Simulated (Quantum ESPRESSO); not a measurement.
# Core-hole calculation of the O K edge in Sr2YTaO6 (I4/m), part 3 of 4

Wanted: the O K-edge spectrum of Sr2YTaO6 (I4/m), site by site, with its photon-energy scale.

Quantum ESPRESSO 7.5; X-ray absorption near-edge structure, plane-wave PAW PBEsol, one-electron final states by a Lanczos continued fraction.

So far. Step 5 (Spectrum without a core hole, O atom 9): Main maxima below 24 eV (height): 1.1 eV (0.94), 2.9 eV (2.01), 5.1 eV (1.44), 8.7 eV (1.65), 11.0 eV (1.48) and 14.9 eV (0.84). 

### Step 10. Spectrum with FCH, O atom 5

The Lanczos recursion gives the spectrum without computing empty bands; each polarisation needs a run of its own on the full k mesh. xe0 is set between filled and empty states, and states below it are cut. The file of filecore holds the core orbital, taken from the hole-free data set.

xspectra.in

```
&input_xspectra
   calculation='xanes_dipole', edge='K'
   prefix='x', outdir='tmp', xiabs=4, xe0=10.817
   xonly_plot=.false., x_save_file='xanes.sav'
   xniter=3000, xcheck_conv=20, xerror=0.005
   xcoordcrys=.false., xepsilon(1)=1, xepsilon(2)=0, xepsilon(3)=0
/
&plot
   xnepoint=413, xemin=-10, xemax=45, terminator=.true., cut_occ_states=.true.
   xgamma=0.4
/
&pseudos
   filecore='../O.wfc'
/
&cut_occ
   cut_desmooth=0.1, cut_stepl=0.05, cut_stepu=0.05, cut_ierror=1e-5
/
5 5 5 0 0 0
```

xspectra_1.in, as its differences from xspectra.in of step 10:

```diff
@@ -5,3 +5,3 @@
    xniter=3000, xcheck_conv=20, xerror=0.005
-   xcoordcrys=.false., xepsilon(1)=1, xepsilon(2)=0, xepsilon(3)=0
+   xcoordcrys=.false., xepsilon(1)=0, xepsilon(2)=1, xepsilon(3)=0
 /
```

xspectra_2.in, as its differences from xspectra_1.in of step 10:

```diff
@@ -5,3 +5,3 @@
    xniter=3000, xcheck_conv=20, xerror=0.005
-   xcoordcrys=.false., xepsilon(1)=0, xepsilon(2)=1, xepsilon(3)=0
+   xcoordcrys=.false., xepsilon(1)=0, xepsilon(2)=0, xepsilon(3)=1
 /
```

On the command line:

```console
$ OMP_NUM_THREADS=1 mpirun --oversubscribe --bind-to none -np 4 xspectra.x -nk 4 -in xspectra.in > xspectra.out
```

Log:

```text
     [... banner and references ...]
Reading input_file

     calculation: xanes_dipole

     xepsilon  [cartesian coordinates]:   1.000000   0.000000   0.000000

     xonly_plot: FALSE
        => complete calculation: Lanczos + spectrum plot

     filecore (core-wavefunction file): ../O.wfc

     main plot parameters:
        cut_occ_states: TRUE
        gamma_mode:  constant
        -> using xgamma [eV]:  0.40
        xemin [eV]: -10.00
        xemax [eV]:  45.00
        xnepoint:  413
        xe0 [eV]:  10.817000 (energy zero read in input file)

     WARNING: variable ef_r is obsolete

                      Reading SCF save directory: x.save

     tmp/x.save/

     Exchange-correlation= PBESOL
                           (   1   4  10   8   0   0   0)

     G-vector sticks info

                           Getting the Fermi energy

     From SCF save directory:
        ehomo [eV]:    9.0293 (highest occupied level)
        elumo [eV]:   12.6047 (lowest occupied level)
        ef    [eV]:    9.0293

     -> ef (in eV) will be written in x_save_file

                           Energy zero of the spectrum

     -> ef will NOT be used as energy zero of the spectrum
       (because xe0 read in input file)

     G-vector sticks info

     bravais-lattice index     =            0
     lattice parameter (alat)  =      10.9404  a.u.
     unit-cell volume          =     949.6583 (a.u.)^3
     number of atoms/cell      =           10
     number of atomic types    =            5
     number of electrons       =        80.00
     number of Kohn-Sham states=           44
     kinetic-energy cutoff     =      50.0000  Ry
     charge density cutoff     =     360.0000  Ry
     Exchange-correlation= PBESOL
                           (   1   4  10   8   0   0   0)

     celldm(1)=  10.940362  celldm(2)=   0.000000  celldm(3)=   0.000000
     celldm(4)=   0.000000  celldm(5)=   0.000000  celldm(6)=   0.000000

     crystal axes: (cart. coord. in units of alat)
               a(1) = (  -1.000000   0.000000   0.000000 )
               a(2) = (   0.000000   1.000000   0.000000 )
               a(3) = (   0.500000  -0.500000  -0.725224 )

     reciprocal axes: (cart. coord. in units 2 pi/alat)
               b(1) = ( -1.000000  0.000000 -0.689442 )
               b(2) = (  0.000000  1.000000 -0.689442 )
               b(3) = (  0.000000  0.000000 -1.378884 )

     PseudoPot. #1 for Ta:     Pseudo is Projector augmented-wave + core cor, Zval = 13.0

     ../pp/Y.pbesol-spn-kjpaw.UPF
     Pseudo is Projector augmented-wave + core cor, Zval = 11.0
     Shape of augmentation charge: PSQ
     Using radial grid of 1223 points,  6 beta functions with:
                l(1) =   0
                l(2) =   0
                l(3) =   1
                l(4) =   1
                l(5) =   2
[...]
Q(r) pseudized with 0 coefficients

     PseudoPot. #3 for Sr:     Pseudo is Projector augmented-wave + core cor, Zval = 10.0

     ../pp/O.pbesol-n-kjpaw-1sch.UPF
     Pseudo is Projector augmented-wave + core cor, Zval =  7.0
     Shape of augmentation charge: PSQ
     Using radial grid of 1095 points,  4 beta functions with:
[...]
Q(r) pseudized with 0 coefficients

     ../pp/O.pbesol-n-kjpaw.UPF
     Pseudo is Projector augmented-wave + core cor, Zval =  6.0
     Shape of augmentation charge: PSQ
     Using radial grid of 1095 points,  4 beta functions with:
[...]
l(2) =   0
                l(3) =   1
                l(4) =   1
     Q(r) pseudized with 0 coefficients

     atomic species   valence    mass     pseudopotential
     Ta               13.00     1.00000     Ta( 1.00)
     Y                11.00     1.00000     Y ( 1.00)
     Sr               10.00     1.00000     Sr( 1.00)
     O0                7.00     1.00000     O ( 1.00)
     O                 6.00     1.00000     O ( 1.00)

      2 Sym. Ops. (no inversion) found

   Cartesian axes

     site n.     atom                  positions (alat units)
[...]
9        O      tau(   9) = (  -0.5000000   0.5000000  -0.3434237  )
        10        O      tau(  10) = (   0.0000000  -0.0000000  -0.3818004  )

     number of k points=   125

     Number of k-points >= 100: set verbosity='high' to print them.

     Dense  grid:   109507 G-vectors     FFT dimensions: (  72,  72,  72)

     Smooth grid:    45311 G-vectors     FFT dimensions: (  50,  50,  50)

     The potential is recalculated from file :
     tmp/x.save/charge-density

     Starting wfcs are   63 atomic wfcs
     Checking if some PAW data can be deallocated...

               Reading core wavefunction file for the absorbing atom

     ../O.wfc successfully read

                              Attributing the PAW radii
                     for the absorbing atom [units: Bohr radius]

        PAW proj 1: r_paw(l= 0)= 1.95  (1.5*r_cut)
        PAW proj 2: r_paw(l= 0)= 1.95  (1.5*r_cut)
        PAW proj 3: r_paw(l= 1)= 2.03  (1.5*r_cut)
        PAW proj 4: r_paw(l= 1)= 2.03  (1.5*r_cut)

        NB: The calculation will not necessary use all these r_paw values.
            - For a edge in the electric-dipole approximation,
              only the r_paw(l=1) values are used.
            - For a K edge in the electric-quadrupole approximation,
              only the r_paw(l=2) values are used.

            - For a L2 or L3 edge in the electric-quadrupole approximation,

              all projectors (s, p and d) are used.

     init_gipaw_1: projectors nearly linearly dependent:
     ntyp =  1, l/n1/n2 =  1 2 1  0.99598830
     init_gipaw_1: projectors nearly linearly dependent:
     ntyp =  1, l/n1/n2 =  2 2 1  0.99572329

                          Starting XANES calculation
                     in the electric dipole approximation

     Method of calculation based on the Lanczos recursion algorithm
        - STEP 1: Construction of a kpoint-dependent Lanczos basis,
          in which the Hamiltonian is tridiagonal (each 'iter'
          corresponds to the calculation of one more Lanczos vector)
        - STEP 2: Calculation of the cross-section as a continued fraction
          averaged over the k-points.

     ... Begin STEP 1 ...

        Radial transition matrix element(s) used in the calculation of the
        initial vector of the Lanczos basis (|tilde{phi}_abs> normalized)
        | For PAW proj. (l=1) #1: radial matrix element =   0.159558625
        | For PAW proj. (l=1) #2: radial matrix element =   0.204266769

NB: the    32 k-point are not all listed below because npool=  4
        |-------------------------------------------------------------
        ! k-point #     1:  ( 0.0000,  0.0000, -0.0000),  0.0160,   1
        |-------------------------------------------------------------
 okvan= T
        |   Norm of the initial Lanczos vector: 0.11040168E+00
        |   Estimated error at iter     20:   1.00556625
        |   Estimated error at iter     40:   0.33014231
        |   Estimated error at iter     60:   0.19330871
        |   Estimated error at iter     80:   0.20765625
        |   Estimated error at iter    100:   0.16369272
[...]
!   => CONVERGED at iter    340 with error=  0.00196326
        |-------------------------------------------------------------
        ! k-point #     2:  ( 0.0000,  0.0000, -0.2758),  0.0160,   1
        |-------------------------------------------------------------
 okvan= T
        |   Norm of the initial Lanczos vector: 0.11041105E+00
[...]
!   => CONVERGED at iter    360 with error=  0.00408606
        |-------------------------------------------------------------
     [... 29 further k-points ...]
        ! k-point #    32:  (-0.2000,  0.2000, -0.5516),  0.0160,   1
        |-------------------------------------------------------------
 okvan= T
        |   Norm of the initial Lanczos vector: 0.11037376E+00
[...]
|   Estimated error at iter    340:   0.01068521
        |   Estimated error at iter    360:   0.01107351
        |   Estimated error at iter    380:   0.01067188
        !   => CONVERGED at iter    400 with error=  0.00499125

     Results of STEP 1 successfully written in x_save_file
     x_save_file name:
     ->  xanes.sav
     x_save_file version:  2

     ... End STEP 1 ...

     ... Begin STEP 2 ...

     The spectrum is calculated using the following parameters:
        xe0 [eV]:   10.8170
        the occupied states are elimintate from the spectrum
        xemin [eV]: -10.00
        xemax [eV]:  45.00
        xnepoint:  413
        constant broadening parameter [eV]:    0.400
        Core level energy [eV]:  -543.1
         (from electron binding energy of neutral atoms in X-ray data booklet)

     Cross-section successfully written in xanes.dat

     ... End STEP 2 ...

                                END JOB XSpectra
```

The job ended after 2.6 min (4 MPI ranks of Intel Xeon 6975P-C (Granite Rapids), shared host; peak memory 0.21 GiB; 10 min of CPU time).

The O K spectrum, O atom 5, full core hole (charged cell) (energy from the lowest empty level; intensity scaled to a mean of 1 over the first 20 eV; the points at xe0, where the cut of filled states can leave a spike, are interpolated; polarised curves are means over the symmetry-equivalent atoms):

| E (eV) | isotropic | ε ⊥ c | ε ∥ c |
| --- | --- | --- | --- |
| -2.0 | 0.07 | 0.06 | 0.09 |
| -1.0 | 0.12 | 0.10 | 0.17 |
| 0.0 | 0.39 | 0.28 | 0.63 |
| 1.0 | 1.42 | 1.17 | 1.92 |
| 2.0 | 1.01 | 0.83 | 1.39 |
| 3.0 | 1.28 | 0.92 | 2.00 |
| 4.0 | 1.20 | 1.25 | 1.11 |
| 5.0 | 1.58 | 1.78 | 1.19 |
| 6.0 | 1.76 | 2.08 | 1.12 |
| 7.0 | 1.44 | 1.68 | 0.94 |
| 8.0 | 1.47 | 1.78 | 0.84 |
| 9.0 | 1.09 | 1.16 | 0.96 |
| 10.0 | 1.16 | 1.31 | 0.87 |
| 11.0 | 1.21 | 1.36 | 0.92 |
| 12.0 | 0.85 | 0.98 | 0.59 |
| 13.0 | 0.67 | 0.74 | 0.54 |
| 14.0 | 0.61 | 0.57 | 0.68 |
| 15.0 | 0.64 | 0.45 | 1.01 |
| 16.0 | 0.63 | 0.42 | 1.03 |
| 17.0 | 0.66 | 0.60 | 0.78 |
| 18.0 | 0.49 | 0.44 | 0.57 |
| 19.0 | 0.51 | 0.45 | 0.63 |
| 20.0 | 0.59 | 0.55 | 0.66 |
| 21.0 | 0.64 | 0.58 | 0.77 |
| 22.0 | 0.84 | 0.86 | 0.81 |
| 23.0 | 0.81 | 0.80 | 0.83 |
| 24.0 | 0.95 | 0.86 | 1.12 |
| 25.0 | 1.00 | 0.96 | 1.09 |
| 26.0 | 1.13 | 1.12 | 1.14 |
| 27.0 | 0.98 | 1.01 | 0.92 |
| 28.0 | 0.71 | 0.75 | 0.62 |
| 29.0 | 0.62 | 0.61 | 0.65 |
| 30.0 | 0.63 | 0.61 | 0.66 |
| 31.0 | 0.71 | 0.74 | 0.65 |
| 32.0 | 0.84 | 0.93 | 0.65 |

Main maxima below 24 eV (height): 0.9 eV (1.43), 2.6 eV (1.35), 5.7 eV (1.92), 7.0 eV (1.44), 7.8 eV (1.50) and 10.6 eV (1.31). 

The hole costs E(hole) − E(ground) = 524.37 eV, and the lowest empty level of the hole cell lies at 12.60 eV, which puts the zero at 536.97 eV. One term is added: -8.91 eV, since the hole is spin-paired here and a spin-polarised one costs that much less in the free atom (computed apart). The photon energy is then 528.06 eV. The functional and the charged cell's background leave an error in such absolute values: in the free atom PBEsol prices this hole 2.1 eV below PBE (computed apart), and PBE is itself good to a few eV.

### Step 11. Another broadening

The final state's lifetime shortens with energy, so measured features broaden above the edge; the saved Lanczos coefficients are redrawn with a width that grows.

xspectra_plot.in

```
&input_xspectra
   calculation='xanes_dipole', edge='K'
   prefix='x', outdir='tmp', xiabs=4, xe0=10.817
   xonly_plot=.true., x_save_file='xanes.sav'
   xniter=3000, xcheck_conv=20, xerror=0.005
   xcoordcrys=.false., xepsilon(1)=1, xepsilon(2)=0, xepsilon(3)=0
/
&plot
   xnepoint=413, xemin=-10, xemax=45, terminator=.true., cut_occ_states=.true.
   gamma_mode='variable', gamma_energy(1)=4, gamma_energy(2)=25, gamma_value(1)=0.3, gamma_value(2)=2.5
/
&pseudos
   filecore='../O.wfc'
/
&cut_occ
   cut_desmooth=0.1, cut_stepl=0.05, cut_stepu=0.05, cut_ierror=1e-5
/
5 5 5 0 0 0
```

On the command line:

```console
$ OMP_NUM_THREADS=1 xspectra.x -in xspectra_plot.in > xspectra_plot.out
```

Log:

```text
     [... banner and references ...]
Reading input_file
     -------------------------------------------------------------------------

     calculation: xanes_dipole

     xonly_plot: TRUE
        => only the spectrum plot

     main plot parameters:
        cut_occ_states: TRUE
        gamma_mode:  variable
        -> first, constant up to point ( 4.00, 0.30) [eV]
        -> then, linear up to point (25.00, 2.50) [eV]
        -> finally, constant up to xemax
        xemin [eV]: -10.00
        xemax [eV]:  45.00
        xnepoint:  413
[...]
xemin [eV]: -10.00
        xemax [eV]:  45.00
        xnepoint:  413
        energy-dependent broadening parameter:
         -> first, constant up to point ( 4.00, 0.30) [eV]
         -> then, linear up to point (25.00, 2.50) [eV]
         -> finally, constant up to xemax
        Core level energy [eV]:  -543.1
         (from electron binding energy of neutral atoms in X-ray data booklet)

     Cross-section successfully written in xanes.dat

     -------------------------------------------------------------------------
                                END JOB XSpectra
     -------------------------------------------------------------------------
[key lines of the parts left out:]
Fermi level [eV]:   9.0293
```

The job ended after 5.6 s (1 MPI rank; peak memory 0.05 GiB).

With a Lorentzian half width 0.3 eV up to 4 eV, rising linearly to 2.5 eV at 25 eV (counted from xe0, 1.8 eV below the zero used here), the maxima are 0.9 eV (1.67), 2.5 eV (1.39) and 5.6 eV (1.69).

### Step 12. Spectrum with FCH, other settings, O atom 5

A test of how far the spectrum depends on this setting.

Changed against the first core-hole run: Lanczos tolerance from 0.005 to 0.1.

Changes to xspectra.in since step 10:

```diff
@@ -4,3 +4,3 @@
    xonly_plot=.false., x_save_file='xanes.sav'
-   xniter=3000, xcheck_conv=20, xerror=0.005
+   xniter=3000, xcheck_conv=20, xerror=0.1
    xcoordcrys=.false., xepsilon(1)=1, xepsilon(2)=0, xepsilon(3)=0
@@ -17,2 +17,2 @@
 /
-5 5 5 0 0 0
+4 4 4 0 0 0
```

On the command line:

```console
$ OMP_NUM_THREADS=1 mpirun --oversubscribe --bind-to none -np 4 xspectra.x -nk 4 -in xspectra.in > xspectra.out
```

Log:

```text
     [... banner and references ...]
Reading input_file

     calculation: xanes_dipole

     xepsilon  [cartesian coordinates]:   1.000000   0.000000   0.000000

     xonly_plot: FALSE
        => complete calculation: Lanczos + spectrum plot

     filecore (core-wavefunction file): ../O.wfc

     main plot parameters:
        cut_occ_states: TRUE
        gamma_mode:  constant
        -> using xgamma [eV]:  0.40
        xemin [eV]: -10.00
        xemax [eV]:  45.00
        xnepoint:  413
        xe0 [eV]:  10.817000 (energy zero read in input file)

[...]
Results of STEP 1 successfully written in x_save_file
     x_save_file name:
     ->  xanes.sav
     x_save_file version:  2

     ... End STEP 1 ...

     ... Begin STEP 2 ...

     The spectrum is calculated using the following parameters:
        xe0 [eV]:   10.8170
        the occupied states are elimintate from the spectrum
        xemin [eV]: -10.00
        xemax [eV]:  45.00
        xnepoint:  413
        constant broadening parameter [eV]:    0.400
        Core level energy [eV]:  -543.1
         (from electron binding energy of neutral atoms in X-ray data booklet)

     Cross-section successfully written in xanes.dat

     ... End STEP 2 ...

                                END JOB XSpectra
```

Elapsed: 31 s, on 4 MPI ranks; peak memory 0.21 GiB; 2 min of CPU time.

These settings depart from the first run's and aren't meant as converged.

This run also has another mesh (4×4×4 against 5×5×5), so the 15 % r.m.s. difference can't be laid on the changed setting alone. The highest intensity below 16 eV goes from 5.7 eV (1.92) to 5.6 eV (1.61).

| E (eV) | first run | this run |
| --- | --- | --- |
| -2.0 | 0.07 | 0.09 |
| -0.5 | 0.20 | 0.25 |
| 1.0 | 1.42 | 0.98 |
| 2.5 | 1.34 | 1.21 |
| 4.0 | 1.20 | 1.39 |
| 5.5 | 1.89 | 1.61 |
| 7.0 | 1.44 | 1.36 |
| 8.5 | 1.25 | 1.45 |
| 10.0 | 1.16 | 1.18 |
| 11.5 | 1.06 | 0.90 |
| 13.0 | 0.67 | 0.74 |
| 14.5 | 0.64 | 0.66 |
| 16.0 | 0.63 | 0.64 |
| 17.5 | 0.57 | 0.57 |
| 19.0 | 0.51 | 0.50 |
| 20.5 | 0.61 | 0.58 |
| 22.0 | 0.84 | 0.80 |
| 23.5 | 0.86 | 0.99 |
| 25.0 | 1.00 | 1.03 |
| 26.5 | 1.13 | 0.98 |
| 28.0 | 0.71 | 0.77 |
| 29.5 | 0.60 | 0.67 |
| 31.0 | 0.71 | 0.71 |

### Step 13. Cell with FCH, O atom 9

The holes are 5.8 Å apart. The excited electron is left out and a uniform background balances the charge.

scf.in

```
&control
   calculation='scf', prefix='x', pseudo_dir='../pp', outdir='tmp', tprnfor=.true.
/
&system
   ibrav=0, nat=10, ntyp=5, nbnd=44
   ecutwfc=50, ecutrho=360
   occupations='fixed'
   tot_charge=1
/
&electrons
   conv_thr=1.0e-07, electron_maxstep=120
   mixing_beta=0.5
/
ATOMIC_SPECIES
Ta 1.0 Ta.pbesol-spn-kjpaw.UPF
Y 1.0 Y.pbesol-spn-kjpaw.UPF
Sr 1.0 Sr.pbesol-spn-kjpaw.UPF
O 1.0 O.pbesol-n-kjpaw.UPF
O0 1.0 O.pbesol-n-kjpaw-1sch.UPF
CELL_PARAMETERS angstrom
  -5.78939035 0.00000000 0.00000000
  0.00000000 5.78939035 0.00000000
  2.89469518 -2.89469518 -4.19860571
ATOMIC_POSITIONS crystal
Ta   0.50000000 0.50000000 0.00000000
Y    0.00000000 0.00000000 0.00000000
Sr   0.25000000 0.75000000 0.50000000
Sr   0.75000000 0.25000000 0.50000000
O    0.20380358 0.67340314 0.00000000
O    0.79619642 0.32659686 0.00000000
O    0.67340314 0.79619642 0.00000000
O    0.32659686 0.20380358 0.00000000
O0   0.73677076 0.73677076 0.47354152
O    0.26322924 0.26322924 0.52645848
K_POINTS automatic
4 4 4 0 0 0
```

On the command line:

```console
$ OMP_NUM_THREADS=1 mpirun --oversubscribe --bind-to none -np 4 pw.x -nk 4 -in scf.in > scf.out
```

Log:

```text
     [... banner and references ...]
[banner, memory and clock lines left out]
using ibrav=0 with symmetry is DISCOURAGED, use correct ibrav instead

     G-vector sticks info

     bravais-lattice index     =            0
     lattice parameter (alat)  =      10.9404  a.u.
     unit-cell volume          =     949.6583 (a.u.)^3
     number of atoms/cell      =           10
     number of atomic types    =            5
     number of electrons       =        80.00
[...]
Forces acting on atoms (cartesian axes, Ry/au):

     atom    1 type  1   force =     0.00000000    0.00000000    0.20513232
     atom    2 type  2   force =     0.00000000    0.00000000   -0.08239735
     atom    3 type  3   force =     0.00000000    0.00000000   -0.00153618
[...]
atom    9 type  5   force =     0.00000000    0.00000000   -0.04019575
     atom   10 type  4   force =     0.00000000    0.00000000   -0.02875140

     Total force =     0.230774     Total SCF correction =     0.000207

     XML data file, charge density, pseudopotentials, collected wavefunctions
[key lines of the parts left out:]
!    total energy              =   -1768.89136803 Ry
convergence has been achieved in  14 iterations
```

Wall time 35 s (4 MPI ranks); peak memory 0.25 GiB; 2.3 min of CPU time.

Energy with the hole: -701251.910 eV, cores included.

[end of part 3 of 4]

[Banner, clock and machine lines of the logs are left out without a mark of their own.]

[Logs are printed without paths, hosts, clocks, repeated set-up lines and the standing remarks that a program may print on its own settings, such as how far it seeks lower states.]

[Hosts, paths, dates, database ids (printed as entryN), source tags and the programs' standing remarks are cut or masked in the printed files.]

[Lists of maxima count a maximum above −3 eV only where it reaches 4 % of the highest in the window and stands out from its surroundings by 2 % of it (1.5 % where it reaches 55 %); shoulders and weaker maxima are passed over, and of the rest the first, up to two pre-edge ones and the few strongest are named.]
